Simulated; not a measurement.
**Optical response of a layer of MgHClO (model structure)**

A sheet has no bulk dielectric constant, so the results for MgHClO (model structure) are given per area. The structure is a model built here, which may or may not match a known phase.

Program: an electronic-structure code. Level of theory: DFT, PBE, plane-wave PAW, default files, scalar-relativistic, independent-particle optical response without local fields. Results are calculated unless marked as measured.

Report form: the programs' logs are mostly left out.

## (1) Set-up

The cell holds 4 atoms: 1 Cl, 1 Mg, 1 O and 1 H. Its edges and angles: a = 3.636 Å, b = 3.636 Å, c = 30.635 Å, α = 90.0°, β = 90.0°, γ = 60.0°. All Cd replaced by Mg in a single layer of CdHClO. Vacuum lies along c. The height across the vacuum is the one that the program set for its solve, not the one typed.

## (2) Relaxation

Spectra hang on bond lengths, so the cell is first brought to its minimum.

This step: DFT, PBE, plane-wave PAW, default files, scalar-relativistic, relaxation.

input.yaml

```yaml
crystal:
  lattice:
    - [3.63595172, 0.0, 0.0]
    - [1.81797586, 3.14882656, 0.0]
    - [0.0, 0.0, 19.44460935]
  atoms:
    - { symbol: Cl, position: [0.33333333, 0.33333333, 0.41212232] }
    - { symbol: Mg, position: [0.0, 0.0, 0.49804774] }
    - { symbol: O, position: [0.66666667, 0.66666667, 0.54048063] }
    - { symbol: H, position: [0.66666667, 0.66666667, 0.58787768] }
  periodic: [true, true, false]
kpoints:
  mp_grid: { grid: [8, 8, 1] }
scf:
  occupations: { method: fermi_dirac, width: 0.05 }
hamiltonian:
  xc: pbe
  pseudopotentials: { kind: paw }
output:
  forces: true
  stress: true
relax:
  f_tol: 0.02
  max_steps: 50
  cell: {}
```

The run is started by

```console
> dft run input.yaml --threads 4 --pin off --max-ram 8192MiB --backend cpu --events-out ev --progress --plain --runs-dir out
```

Wall time 14 s (4 threads of Arm Neoverse V2, shared host); peak memory 0.52 GiB.

With the open boundary the program solves in a cell lengthened to 30.6 Å along the normal; volumes below are of that cell.

Step by step:

| step | energy less that of the first step (eV) | largest force component (eV/Å) | volume (Å³) |
| --- | --- | --- | --- |
| 1 | 0.0000 | 2.9408 | 350.74 |
| 2 | -0.3695 | 1.0470 | 330.79 |
| 3 | -0.4429 | 0.3338 | 323.92 |
| 4 | -0.4662 | 0.2643 | 314.38 |
| 5 | -0.4710 | 0.0979 | 310.50 |
| 6 | -0.4710 | 0.0178 | 310.99 |
| 7* | -0.4643 | 0.0137 | 310.99 |
| 8 | -0.4649 | 0.0047 | 309.83 |
| 9* | -0.4645 | 0.0046 | 309.83 |

Relaxation steps marked * repeat the geometry before them on a plane-wave basis chosen anew for their cell, so energy and pressure can jump there.

The run keeps the 6 symmetry operations that it works with, so distortions that break them were not tested.

| cell as run | before | after | change |
| --- | --- | --- | --- |
| a (Å) | 3.636 | 3.417 | -6.0 % |
| b (Å) | 3.636 | 3.417 | -6.0 % |

The atoms that moved most (Å, along periodic axes as changes of fractional coordinates times the final cell, across vacuum about the mean position):

| atom | dx | dy | dz | length |
| --- | --- | --- | --- | --- |
| Mg2 | 0.000 | 0.000 | -0.138 | 0.138 |
| Cl1 | 0.000 | 0.000 | 0.063 | 0.063 |
| H4 | 0.000 | 0.000 | 0.061 | 0.061 |
| O3 | 0.000 | 0.000 | 0.014 | 0.014 |

The relaxed structure:

```cif
data_structure
_symmetry_space_group_name_H-M 'P 1'
_symmetry_Int_Tables_number 1
_cell_length_a 3.4173
_cell_length_b 3.4173
_cell_length_c 30.6350
_cell_angle_alpha 90.000
_cell_angle_beta 90.000
_cell_angle_gamma 60.000
_cell_volume 309.83
loop_
_atom_site_label
_atom_site_type_symbol
_atom_site_fract_x
_atom_site_fract_y
_atom_site_fract_z
_atom_site_occupancy
Cl1 Cl 0.33333 0.33333 0.26364 1
Mg2 Mg 0.00000 0.00000 0.31160 1
O3 O 0.66667 0.66667 0.34352 1
H4 H 0.66667 0.66667 0.37513 1
```

The relaxation ends with a largest force component of 0.0046 eV/Å.

## (3) Ground state and bands

First the ground state: is it a metal or has it a gap?

This step: DFT, PBE, plane-wave PAW, default files, scalar-relativistic, ground state.

input.yaml

```yaml
crystal:
  lattice:
    - [3.4173143825, 0.0, 0.0]
    - [1.7086571912, 2.959481068, 0.0]
    - [0.0, 0.0, 30.6349886327]
  atoms:
    - { symbol: Cl, position: [0.3333333333, 0.3333333333, 0.2636396766] }
    - { symbol: Mg, position: [0.0, 0.0, 0.311603802] }
    - { symbol: O, position: [0.6666666667, 0.6666666667, 0.3435177995] }
    - { symbol: H, position: [0.6666666667, 0.6666666667, 0.3751314104] }
  periodic: [true, true, false]
kpoints:
  mp_grid: { grid: [9, 9, 1] }
  band_path:
    path:
      - [0.0, 0.0, 0.0]
      - [0.0, -0.5, 0.0]
      - [0.33333333, -0.33333333, 0.0]
      - [0.0, 0.0, 0.0]
    npoints: 20
scf:
  occupations: { method: fermi_dirac, width: 0.05 }
  n_extra_bands: 8
hamiltonian:
  xc: pbe
  pseudopotentials: { kind: paw }
output:
  forces: true
  stress: true
  populations: true
  write_bands: true
```

The job ended after 7.8 s (4 threads; peak memory 0.59 GiB).

This step gave:

```
free energy                  : -3590.9873 eV
Fermi energy                 : -4.513 eV
gap by band count            : 2.340 eV
electrons                    : 24
symmetry operations          : 6
gap on the k-mesh            : 2.340 eV
gap on the path              : 2.340 eV
least direct gap on the path : 2.340 eV
```

There is a gap, 2.34 eV on the path, so no carriers' term is needed.

Electronic bands along the path, in eV, zero at the Fermi level; v1 is the highest filled band, c1 the lowest empty one:

| point | v4 | v3 | v2 | v1 | c1 | c2 | c3 | c4 |
| --- | --- | --- | --- | --- | --- | --- | --- | --- |
| Γ | -3.00 | -3.00 | -1.20 | -1.20 | 1.14 | 2.55 | 3.42 | 4.55 |
| halfway | -3.19 | -2.90 | -2.52 | -1.54 | 2.23 | 3.64 | 4.57 | 5.75 |
| M | -4.05 | -3.36 | -2.29 | -1.84 | 4.58 | 5.52 | 6.46 | 6.76 |
| halfway | -4.01 | -3.60 | -2.43 | -2.21 | 4.93 | 5.83 | 6.97 | 7.21 |
| K | -4.33 | -3.30 | -3.27 | -2.14 | 5.57 | 6.57 | 6.86 | 7.56 |
| halfway | -3.49 | -2.96 | -2.44 | -1.85 | 2.56 | 4.00 | 4.94 | 6.13 |
| Γ | -3.00 | -3.00 | -1.20 | -1.20 | 1.14 | 2.55 | 3.42 | 4.55 |

## (4) Spectrum

With the density converged, the vertical transitions are summed over the zone.

This step: DFT, PBE, plane-wave PAW, default files, scalar-relativistic, independent-particle optical response without local fields.

input.yaml, the sections that differ from step 3:

```yaml
kpoints:
  mp_grid: { grid: [9, 9, 1] }
scf:
  occupations: { method: fixed }
output:
  optics:
    e_range: [0, 12]
    de: 0.05
    sigma: 0.1
    nscf_kmesh: { grid: [18, 18, 1] }
    bands: { spectra_wanted_up_to: 12 }
# crystal, hamiltonian: as in step 3
```

Run time: 51 s. Hardware: 4 threads; peak memory 1.2 GiB; 2.6 min of CPU time.

This step gave:

```
static polarisability along x                         : 0.8954 Å
onset (0.5 % absorbance, or the direct gap if higher) : 4.072 eV
strongest absorbance peak                             : 11.47 eV
peak absorbance                                       : 16.21 %
least direct gap on the mesh                          : 2.342 eV
bands summed                                          : 46
spectra valid up to                                   : 17.00 eV
program's estimate of the k-sum error in Im epsilon   : 0.07 %
electrons in the f-sum                                : 9.646
```

The absorbance of the free sheet, E ∥ x or y has structure finer than the step of the table below, so its rows give means over 0.25 eV, whole bins alone (the curve runs from 0 to 12 eV). Peaks (eV: height): 9.350: 13.4, 9.900: 12.7, 10.800: 11.6, 11.450: 16.2.

The absorbance of the free sheet, E ∥ x or y by photon energy; means over each step:

photon energy (eV), absorbance of the free sheet, E ∥ x or y (%) and a bar:
```
     2.00        0.0 
     2.25        0.0 
     2.50        0.1 
     2.75        0.1 
     3.00        0.1 
     3.25        0.1 
     3.50        0.1 
     3.75        0.1 
     4.00        0.3 #
     4.25        0.8 ##
     4.50        0.8 #
     4.75        0.7 #
     5.00        0.7 #
     5.25        0.6 #
     5.50        0.7 #
     5.75        0.8 ##
     6.00        0.8 ##
     6.25        0.9 ##
     6.50        1.3 ##
     6.75        1.2 ##
     7.00        1.6 ###
     7.25        1.6 ###
     7.50        2.5 #####
     7.75        2.8 #####
     8.00        3.5 #######
     8.25        5.5 ###########
     8.50        8.8 #################
     8.75       10.6 ####################
     9.00       10.3 ####################
     9.25       12.4 ########################
     9.50       11.6 ######################
     9.75       11.0 #####################
    10.00       11.8 #######################
    10.25       10.2 ####################
    10.50        8.7 #################
    10.75       10.8 #####################
    11.00        9.5 ##################
    11.25       11.5 ######################
    11.50       15.6 ##############################
    11.75       12.1 #######################
```

The Im polarisability per area, E ∥ x or y has structure finer than the step of the table below, so its rows give means over 0.25 eV, whole bins alone (the curve runs from 0 to 12 eV). Peaks (eV: height): 8.750: 2.27, 9.350: 2.61, 9.900: 2.31, 10.800: 1.92, 11.450: 2.67.

Table of Im polarisability per area, E ∥ x or y by photon energy; means over each step:

| photon energy (eV) | Im polarisability per area, E ∥ x or y (Å) |
| --- | --- |
| 2.00 | 2.8e-5 |
| 2.25 | 0.0240 |
| 2.50 | 0.0900 |
| 2.75 | 0.0658 |
| 3.00 | 0.0479 |
| 3.25 | 0.0381 |
| 3.50 | 0.0328 |
| 3.75 | 0.0381 |
| 4.00 | 0.118 |
| 4.25 | 0.307 |
| 4.50 | 0.266 |
| 4.75 | 0.246 |
| 5.00 | 0.209 |
| 5.25 | 0.180 |
| 5.50 | 0.193 |
| 5.75 | 0.219 |
| 6.00 | 0.219 |
| 6.25 | 0.233 |
| 6.50 | 0.309 |
| 6.75 | 0.292 |
| 7.00 | 0.368 |
| 7.25 | 0.362 |
| 7.50 | 0.548 |
| 7.75 | 0.586 |
| 8.00 | 0.708 |
| 8.25 | 1.12 |
| 8.50 | 1.79 |
| 8.75 | 2.15 |
| 9.00 | 2.01 |
| 9.25 | 2.43 |
| 9.50 | 2.18 |
| 9.75 | 2.00 |
| 10.00 | 2.12 |
| 10.25 | 1.76 |
| 10.50 | 1.42 |
| 10.75 | 1.78 |
| 11.00 | 1.50 |
| 11.25 | 1.84 |
| 11.50 | 2.55 |
| 11.75 | 1.86 |

Re polarisability per area, E ∥ x or y against photon energy:

photon energy (eV), Re polarisability per area, E ∥ x or y (Å) and a bar from the least value:
```
      0.0       0.90 ##################
      0.5       0.90 ##################
      1.0       0.91 ##################
      1.5       0.93 ##################
      2.0       0.96 ##################
      2.5       0.98 ##################
      3.0       0.98 ##################
      3.5       1.05 ###################
      4.0       1.26 ######################
      4.5       1.06 ###################
      5.0       1.05 ###################
      5.5       1.15 ####################
      6.0       1.21 #####################
      6.5       1.32 ######################
      7.0       1.48 ########################
      7.5       1.74 ###########################
      8.0       2.01 ##############################
      8.5       1.97 ##############################
      9.0       1.30 ######################
      9.5       0.36 ############
     10.0       0.09 #########
     10.5       0.25 ##########
     11.0       0.07 ########
     11.5      -0.23 #####
     12.0      -0.67
```

## (5) Static response with local fields

A static field by perturbation theory: the induced potential is included, and the Born charges come with it.

This step: DFT, PBE, plane-wave PAW, default files, scalar-relativistic, static field response by perturbation theory with local fields.

input.yaml, as its differences from that of step 4:

```diff
@@ -18,8 +18,2 @@
   pseudopotentials: { kind: paw }
-output:
-  optics:
-    e_range: [0, 12]
-    de: 0.05
-    sigma: 0.1
-    nscf_kmesh: { grid: [18, 18, 1] }
-    bands: { spectra_wanted_up_to: 12 }
+dielectric: {}
```

Run time: 74 s. Hardware: 4 threads; peak memory 0.99 GiB; 1.8 min of CPU time.

Read-outs, printed or worked out from the files:

- static polarisability along x: 0.814 Å

Polarisability per area with local fields (Å):

```
0.8140 0.0000 0.0000
0.0000 0.8140 0.0000
0.0000 0.0000 0.2884
```

Diagonal elements. Born, by row:

| atom | Z*xx (e) | Z*yy (e) | Z*zz (e) |
| --- | --- | --- | --- |
| Cl1 | -1.059 | -1.059 | -0.253 |
| Mg2 | 2.166 | 2.166 | 0.614 |
| O3 | -1.42 | -1.42 | -0.352 |
| H4 | 0.314 | 0.314 | -0.009 |

The principal values of the polarisability per area with local fields are 0.2884, 0.8140 and 0.8140 Å.

## (6) What came out

| Property | Result |
| --- | --- |
| gap on the path | 2.34 eV |
| least direct gap on the path | 2.34 eV |
| static polarisability along x | 0.895 Å |
| onset (0.5 % absorbance, or the direct gap if higher) | 4.07 eV |
| strongest absorbance peak | 11.5 eV |
| peak absorbance | 16.2 % |
| static polarisability along x (static response with local fields) | 0.814 Å |

What this shows: At this level (PBE, independent particles) the MgHClO sheet has a static in-plane polarisability of 0.90 Å (0.81 Å with local fields) and absorbs 0.0 % of green light at normal incidence. The gap on the path is direct, 2.34 eV. The absorbance passes 0.5 % only at 4.07 eV, 1.73 eV above the least direct gap: the lowest transitions are weak or forbidden for this polarisation, or few states take part. In the base run the highest peak of the absorbance is 16.2 % of normally incident light, at 11.47 eV (E ∥ x, up to 12 eV). With local fields and the functional's kernel the static response is 0.814 against 0.895 for independent particles (-9 %). In the base spectrum excitons and phonon-assisted transitions are missing, and so are local fields; PBE gaps are as a rule too small, which pulls the onset down and the polarisability up. In the base run ε includes the program's bounded estimate of what the bands above those summed add. In the base run the cell is 30.6 Å high, and the in-plane polarisability is (ε − 1) times that height over 4π; a run in another cell uses its own height. Besides steps told in other documents, this task had 1 step that ran out of time; those not told in a step above aren't shown.

[Logs are printed without paths, hosts, clocks, repeated set-up lines and the standing remarks that a program may print on its own settings, such as how far it seeks lower states.]

[Hosts, paths, dates, database ids (printed as entryN), source tags and the programs' standing remarks are cut or masked in the printed files.]
